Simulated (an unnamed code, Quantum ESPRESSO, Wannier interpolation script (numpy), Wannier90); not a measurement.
# PdRh: spin Hall conductivity from Wannier functions, part 3 of 3

How well does PdRh turn a charge current into a spin current?

Quantum ESPRESSO and Wannier90; PBE, plane waves, spinors with spin–orbit coupling; Wannier interpolation.

So far. Step 9 (Berry-phase sums): The model follows the run's bands within 1.5 eV of the Fermi energy to 4.5 meV r.m.s. and 56 meV at worst, inside the 50 and 400 meV that were set as limits. Step 9 (Berry-phase sums): On the meshes from coarse to fine the spin Hall component z:xy at 300 K reads 958, 1011 and 1099 (hbar/e) S/cm. The last step changes it by about 8 %, in the same direction as the step before and not much less, so it is still drifting.

In doubt: a PseudoDojo file used here is known to give poor structures and forces, which bears on pressures, cells, forces and phonons.

**10. Spin Hall conductivity by postw90**

Level of this step: PBE plane-wave DFT on spinors with spin-orbit coupling, PseudoDojo norm-conserving fully relativistic potentials; Wannier interpolation, rigid bands, intrinsic parts (Wannier90).

postw90 gives one component by its own formula, as a check of size and sign.

The input, w.win:

```
(the same file with)
berry = true
berry_task = shc
shc_method = qiao
berry_kmesh = 14 14 14
shc_alpha = 3
shc_beta = 1
shc_gamma = 2
kubo_adpt_smr = false
kubo_smr_fixed_en_width = 0.02
fermi_energy_min = 19.1964
fermi_energy_max = 21.1964
fermi_energy_step = 0.1
```

On the command line:

```bash
$ OMP_NUM_THREADS=1 mpirun -n 2 postw90.x w > shc.out
```

Log:

```text
[excerpt: banners, tables of k-points and intermediate centres left out]
                                    SYSTEM
                                    ------
                              Lattice Vectors (Ang)
                    a_1     1.379215   0.796290   4.495246
                    a_2    -1.379215   0.796290   4.495246
                    a_3     0.000000  -1.592580   4.495246
                   Unit Cell Volume:      29.62157  (Ang^3)
                        Reciprocal-Space Vectors (Ang^-1)
                    b_1     2.277812   1.315095   0.465913
                    b_2    -2.277812   1.315095   0.465913
                    b_3    -0.000000  -2.630191   0.465913
 *----------------------------------------------------------------------------*
 |   Site       Fractional Coordinate          Cartesian Coordinate (Ang)     |
 +----------------------------------------------------------------------------+
 | pd   1   0.00000   0.00000   0.00000   |    0.00000   0.00000   0.00000    |
 | rh   1   0.50000   0.50000   0.50000   |    0.00000   0.00000   6.74287    |
 *----------------------------------------------------------------------------*
 *-------------------------------- POSTW90 -----------------------------------*
 |  Number of Wannier Functions               :                36             |
 |  Number of electrons per state             :                 1             |
 |  Scissor shift applied to conduction bands :             0.000             |
 |  Number of valence bands                   :       not defined             |
 |  Fermi energy     :      21 steps from   19.196 to   21.196 eV             |
 |  Output verbosity (1=low, 5=high)          :                 1             |
 |  Timing Level (1=low, 5=high)              :                 1             |
[... cut ...]
 +----------------------------------------------------------------------------+
 | Completeness relation is fully satisfied [Eq. (B1), PRB 56, 12847 (1997)]  |
 +----------------------------------------------------------------------------+
 |                  b_k Vectors (Ang^-1) and Weights (Ang^2)                  |
 |                  ----------------------------------------                  |
 |            No.         b_k(x)      b_k(y)      b_k(z)        w_b           |
 |            ---        --------------------------------     --------        |
 +----------------------------------------------------------------------------+
 |                           b_k Directions (Ang^-1)                          |
 |                           -----------------------                          |
 |            No.           x           y           z                         |
 |            ---        --------------------------------                     |
 +----------------------------------------------------------------------------+
 Reading restart information from file w.chk :
 written on   at 23:09:21 ... done
 Reading overlaps from w.mmn in get_AA_R
 Reading spin matrices from w.spn in get_SS_R : Created
 Reading spin matrices from w.spn in get_SHC_R : Created
 Reading overlaps from w.mmn in get_SHC_R
 Properties calculated in module  b e r r y
   * Spin Hall Conductivity
     Qiao's SHC (Phys.Rev.B 98.214402)
     Fermi energy scan
 Calculation started
   k-points       wall      diff
 Interpolation grid: 14 14 14
 Using fixed smearing
       fixed smearing width    0.020 eV
 Output data files related to Spin Hall conductivity:
   * w-shc-fermiscan.dat
 All done: postw90 exiting
```

Hardware: 2 MPI ranks of Arm Neoverse V2, shared host.

T = 0 K, mesh [14, 14, 14]. The spin Hall conductivity, y:zx by shift of the Fermi energy, zero at the Fermi energy typed for the model:

| shift of the Fermi energy (eV) | spin Hall conductivity, y:zx ((hbar/e) S/cm) |
| --- | --- |
| -1.000 | 272 |
| -0.900 | 461 |
| -0.800 | 606 |
| -0.700 | 231 |
| -0.600 | 1052 |
| -0.500 | 670 |
| -0.400 | 358 |
| -0.300 | 677 |
| -0.200 | 1403 |
| -0.100 | 1027 |
| 0.000 | 1942 |
| 0.100 | 2874 |
| 0.200 | 1814 |
| 0.300 | 873 |
| 0.400 | 750 |
| 0.500 | 617 |
| 0.600 | 416 |
| 0.700 | 405 |
| 0.800 | 342 |
| 0.900 | 228 |
| 1.000 | 179 |

The scan is centred on the Fermi energy typed for the model. At zero temperature and on this coarse mesh it is a rough check: at zero shift it gives 1942, and the dense sum at 300 K gave 1330 for this component.

**11. By hand**

The volume an atom is 14.81 Å³, and its cube root, d = 2.46 Å, serves as a length scale. One conductance quantum over that length gives (e²/h)/d = 3.874×10⁻⁵ S / 2.46×10⁻⁸ cm = 1575 S/cm. The computed 1099 (ħ/e) × S/cm is 0.70 of that. For a sample with a resistivity of 50 μΩ cm (σ = 2×10⁴ S/cm, a value assumed for the example) the spin Hall angle, θ = (2e/ħ) σ_s/σ, would be 2 × 1099/20000 = 11 %; authors who leave out the factor 2 quote half of that.

**12. Results**

```json
{
 "spin Hall conductivity z:xy (spin:current,field) at 300 K": "1099 (hbar/e) S/cm",
 "Wannier functions": "36, miss along the path 4.5 meV r.m.s. near the Fermi energy"
}
```

**Reading.** The spin Hall conductivity z:xy is 1099 (hbar/e) S/cm, a sizeable value. Within ±1.0 eV this spin Hall component is largest in size, about 1521, with the Fermi energy shifted by 0.15 eV; away from zero shift the mesh wasn't checked. Along the transition series the intrinsic spin Hall conductivity tends to be negative up to about seven s and d electrons an atom and positive beyond, following the sign of L·S. This crystal has 9.5, and its sign follows the trend. Only the intrinsic part is computed; wherever there are carriers, scattering adds side-jump and skew parts of either sign. The cell comes from a database of computed structures and need not be a phase that has been made.

[Logs and program files are shortened in this print: banners, set-up blocks, solver, clock and traceback lines can be left out without a mark of their own.]

[Logs are printed without paths, hosts, clocks, repeated set-up lines and the standing remarks that a program may print on its own settings, such as how far it seeks lower states.]

[Hosts, paths, dates, database ids (printed as entryN), source tags and the programs' standing remarks are cut or masked in the printed files.]

[Where a cell is said to come from a database of computed structures, the database is the Materials Project.]

[Lattice constants of own cells that a recipe calls measured were typed without a cited source.]

[This study's Quantum ESPRESSO runs used version 7.5.]
